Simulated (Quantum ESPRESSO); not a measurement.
# Angle-resolved view of the (110) face of bcc W (8-atom slab), part 6 of 6

How far below the vacuum do the levels of the (110) face of bcc W (8-atom slab) lie, and where along the normal do they sit? Spin–orbit coupling is left out of the bands unless a step names it.

What experiments report for this system:
- Work function, clean W(110), literature thermionic value: 5.25 eV (thermionic emission (literature); single crystal used for calibration; Literature thermionic value used here to calibrate the spectrometer). Quoted in “Viable thermionic emission from graphene-covered metals”, 2012, arxiv:1204.5260.
- Relaxation, clean W(110), change of second interlayer spacing d23: 0 % (earlier experiment quoted in table; clean W(110) surface; quoted from earlier experiment, printed as 0 without uncertainty; caption gives percentage of the bulk lattice constant). Quoted in “Strain relaxation in small adsorbate islands: O on W(110)”, 2008, arxiv:0804.3953.
- Band energy, binding energy below Fermi level of the linear surface-band crossing at kx = 0.80 A^-1, ky = 0 (a figure caption prints 0.84 eV instead): 0.96 eV (spin-resolved time-of-flight momentum microscopy (ARPES); clean W(110) single-crystal surface; Paper is inconsistent: a figure caption reportedly prints 0.84 eV for this crossing; described as an anomalous surface resonance.). “Spin texture of time-reversal symmetry invariant surface states on W(110)”, 2016, pmc:4942615.

Quantum ESPRESSO 7.5; DFT, PBEsol, plane waves, ultrasoft GBRV pseudopotentials, scalar-relativistic.

So far, work function, upper face (eV): step 4 (planar potential and vacuum level) 4.92.

## (6) Bands by layer (continued)

A(k,E), middle over k along the path and E. Zero: Fermi level.

Values in eV⁻¹, 12 rows by 16 columns, each cell a mean:
```
0.09 0.04 0.03 0.02 0.01 0.40 0.56 0.07 0.04 0.03 0.02 0.02 0.04 0.30 0.39 0.11
2.24 1.04 0.14 0.19 0.03 0.59 1.26 2.07 0.58 0.18 0.14 0.10 0.72 1.22 0.91 1.72
0.88 1.82 1.97 1.48 0.18 1.05 0.91 0.88 2.18 1.80 1.30 0.85 1.03 1.08 0.72 1.14
0.41 0.18 0.70 0.84 1.48 1.98 1.24 0.27 0.38 0.69 1.05 1.89 1.14 0.80 1.04 0.55
0.98 0.14 0.80 1.13 1.92 0.90 0.70 0.84 0.14 1.03 1.08 0.37 0.36 0.43 0.38 0.95
1.04 1.61 2.40 3.37 3.00 0.95 0.83 1.24 1.65 2.73 3.42 2.41 1.31 0.75 1.26 1.18
0.87 2.53 2.04 1.07 1.74 1.10 0.63 1.24 2.78 1.57 1.19 2.63 2.17 1.87 1.84 0.87
2.53 1.69 1.09 0.96 0.68 1.02 1.51 2.36 1.45 1.07 0.86 0.82 1.84 1.97 2.36 2.42
0.60 0.65 0.10 0.06 0.40 1.78 0.90 0.61 0.52 0.07 0.06 0.63 1.76 3.32 2.16 0.74
1.08 0.71 0.66 0.13 0.93 1.55 2.14 0.96 0.82 0.36 0.25 0.90 1.31 0.33 0.86 1.38
1.39 1.01 0.82 1.16 0.64 0.71 1.00 1.47 0.70 1.01 1.10 0.62 0.34 0.04 0.05 1.00
0.05 0.56 0.45 0.47 0.48 0.12 0.05 0.06 0.66 0.46 0.47 0.52 0.04 0.02 0.02 0.04
```
Columns: k along the path (Å⁻¹) from 0 to 6.16 (not evenly spaced); rows upwards: E (eV) from -7.7 to 3.7.

Peaks of A(k,E) at the labelled points: for each region the eleven nearest the zero at most, each over 6 % of that point's highest, and the highest may be left out; weight and spread sum the levels within three half widths or 0.3 eV, so near peaks share levels. Peaks of the spectral function, the first 40 of 165 rows:

```csv
point,weight on,E (eV),A (1/eV),weight near the peak,rms spread of levels (eV)
"(½,0)",total,-3.44,11.42,6,0.163
"(½,0)",total,-3.14,10.16,6,0.188
"(½,0)",total,-2.96,9.656,4,0.095
"(½,0)",total,-1.88,8.147,2,0
"(½,0)",total,-1.12,8.173,2,0
"(½,0)",total,-0.1,8.093,2,0
"(½,0)",total,0.98,8.247,2,0
"(½,0)",total,1.92,13.96,8,0.146
"(½,0)",total,2.04,12.7,8,0.146
"(½,0)",total,2.2,10.76,6,0.118
"(½,0)",total,2.76,4.405,1,0
"(½,0)",top,-4.68,2.566,0.628,0
"(½,0)",top,-3.42,1.9,1.209,0.163
"(½,0)",top,-3.14,3.206,1.701,0.168
"(½,0)",top,-2.96,3.326,1.374,0.095
"(½,0)",top,-1.88,1.846,0.451,0
"(½,0)",top,-1.12,2.168,0.532,0
"(½,0)",top,-0.1,1.56,0.382,0
"(½,0)",top,0.98,2.926,0.718,0
"(½,0)",top,1.84,3.302,1.064,0.076
"(½,0)",top,2.2,4.126,1.397,0.121
"(½,0)",top,2.76,0.807,0.171,0
"(½,0)",middle,-4.68,2.133,0.505,0
"(½,0)",middle,-3.54,6.026,2.018,0.059
"(½,0)",middle,-3.16,3.043,1.791,0.187
"(½,0)",middle,-2.96,2.281,1.013,0.094
"(½,0)",middle,-1.88,3.203,0.79,0
"(½,0)",middle,-1.12,2.435,0.59,0
"(½,0)",middle,-0.1,4.295,1.072,0
"(½,0)",middle,0.98,1.396,0.322,0
"(½,0)",middle,1.94,6.054,2.96,0.096
"(½,0)",middle,2.04,6.977,2.96,0.096
"(½,0)",middle,2.76,0.876,0.186,0
Γ,total,-1.72,10.33,4,0.136
Γ,total,-1.38,13.76,8,0.172
Γ,total,-1.16,14.6,7,0.117
Γ,total,-0.76,5.625,2,0.088
Γ,total,-0.58,5.284,2,0.088
Γ,total,-0.02,4.478,1,0
Γ,total,0.36,4.547,1,0
```

States with weight above 0.08 nearest the zero at (½,0) of the zone, within the window kept, -8.0 to 3.8 eV (levels that the program groups as degenerate share a row):

```csv
E (eV),"weight, total","weight, top","weight, middle"
-2.96,2.00,0.72,0.43
-1.89,2.00,0.45,0.79
-1.12,2.00,0.53,0.59
-0.11,2.00,0.38,1.07
0.98,2.00,0.72,0.32
1.82,2.00,0.64,0.59
1.92,2.00,0.31,0.90
2.06,2.00,0.12,1.44
2.21,2.00,0.97,0.03
2.76,1.00,0.17,0.19
```

States with weight above 0.08 nearest the zero at Γ of the zone, within the window kept, -8.0 to 3.8 eV (levels that the program groups as degenerate share a row):

```csv
E (eV),"weight, total","weight, top","weight, middle"
-1.27,1.00,0.23,0.39
-1.16,1.00,0.40,0.12
-1.16,1.00,0.43,0.06
-1.13,1.00,0.14,0.55
-0.76,1.00,0.32,0.19
-0.58,1.00,0.24,0.45
-0.01,1.00,0.30,0.40
0.37,1.00,0.40,0.09
0.75,1.00,0.31,0.28
1.09,1.00,0.21,0.42
```

States with weight above 0.08 nearest the zero at (0,½) of the zone, within the window kept, -8.0 to 3.8 eV (levels that the program groups as degenerate share a row):

```
E (eV)  weight, total  weight, top  weight, middle
 -1.72           1.00         0.25            0.35
 -1.13           1.00         0.22            0.43
 -0.41           1.00         0.20            0.52
  0.20           1.00         0.15            0.49
  0.25           1.00         0.21            0.35
  0.45           1.00         0.13            0.58
  0.86           1.00         0.32            0.22
  1.30           1.00         0.40            0.12
  1.42           1.00         0.35            0.14
  1.66           1.00         0.37            0.17
```

States with weight above 0.08 nearest the zero at (½,½) of the zone, within the window kept, -8.0 to 3.8 eV (levels that the program groups as degenerate share a row):

```csv
E (eV),"weight, total","weight, top","weight, middle"
-2.96,2.00,0.72,0.43
-1.89,2.00,0.45,0.79
-1.12,2.00,0.53,0.59
-0.11,2.00,0.38,1.07
0.98,2.00,0.72,0.32
1.82,2.00,0.64,0.59
1.92,2.00,0.31,0.90
2.06,2.00,0.12,1.44
2.21,2.00,0.97,0.03
2.76,1.00,0.17,0.19
```

## (7) Outcome

```json
{"work function": "4.92 eV", "states held at the top": "2.21 eV at (½,0) (48 % on each face)", "W 5d centre of the filled part above −10 eV, from the plotted curve, middle": "-3.15 eV", "W 5d centre of the filled part above −10 eV, from the plotted curve, layer 1": "-2.45 eV", "W 5d centre of the filled part above −10 eV, from the plotted curve, layer 3": "-3.15 eV"}
```

**Reading.** The Fermi level of the (110) face of bcc W (8-atom slab) lies 4.92 eV below the vacuum. 1 level of weight over 0.3 between −3.0 and 3.0 eV at the labelled points keeps to the outer layers (over 36 % in the top region, under 6 % in the middle), as surface states do (in so thin a slab a quantum-well level with a node in the middle can look the same); it lies at 2.21 eV ((½,0)), an empty state that only inverse or two-photon photoemission would see. At 21.2 eV the valence spectrum has its highest listed peaks within 10.8 eV at 1.9 eV (W 5d), 3.1 eV (W 5d) and 4.6 eV (W 5d). At 1486.7 eV the valence spectrum has its highest listed peaks within 11 eV at 2.0 eV (W 5d), 3.2 eV (W 5d) and 4.7 eV (W 5d). The shell named is the one with most of the intensity, cross sections included, not always the one with most states there. Against experiment, the work function is 4.92 eV here and 5.25 eV measured (quoted in “Viable thermionic emission from graphene-covered metals”, 2012, arxiv:1204.5260), 0.33 eV lower in the calculation. Papers on this face give 5.22 to 5.25 eV, so a single measurement carries that much doubt. Small or evenly spaced maxima in the DOS and spectra can be ripples of the k-mesh or the slab's few quantum-well levels. Spin–orbit coupling is left out, which matters for the heavy atoms here.

Measured cost of this study's runs, whether or not they are used above (PBEsol, W, 8 atoms, cutoff 544.2 eV), on shared hosts:

| program | run | k-mesh | hardware | wall time |
| --- | --- | --- | --- | --- |
| Quantum ESPRESSO's pw.x | relaxation of atoms (stopped at its time limit) | 14×14×1 | 4 MPI ranks of Intel Xeon at 2.70GHz | 46 min |
| Quantum ESPRESSO's pw.x | SCF | 16×16×1 | 4 MPI ranks of Intel Xeon at 2.70GHz | 6.7 min |
| Quantum ESPRESSO's pp.x and average.x | post-processing | 16×16×1 | 1 thread of Intel Xeon at 2.70GHz | 4.8 s |
| Quantum ESPRESSO's projwfc.x | projections | 16×16×1 | 4 MPI ranks of Intel Xeon at 2.70GHz | 8.1 s |
| Quantum ESPRESSO's pw.x | bands at fixed density | – | 4 MPI ranks of Intel Xeon at 2.70GHz | 2 min |

Each time is that of one step. Some steps read the files of earlier runs, which need not all be listed here.

[Logs are printed without paths, hosts, clocks, repeated set-up lines and the standing remarks that a program may print on its own settings, such as how far it seeks lower states.]

[Hosts, paths, dates, database ids (printed as entryN), source tags and the programs' standing remarks are cut or masked in the printed files.]

[Maps of the electrostatic potential energy from the unnamed code leave out the sawtooth potential of an applied field or a dipole correction, so their vacuum need not be flat; work functions include it.]
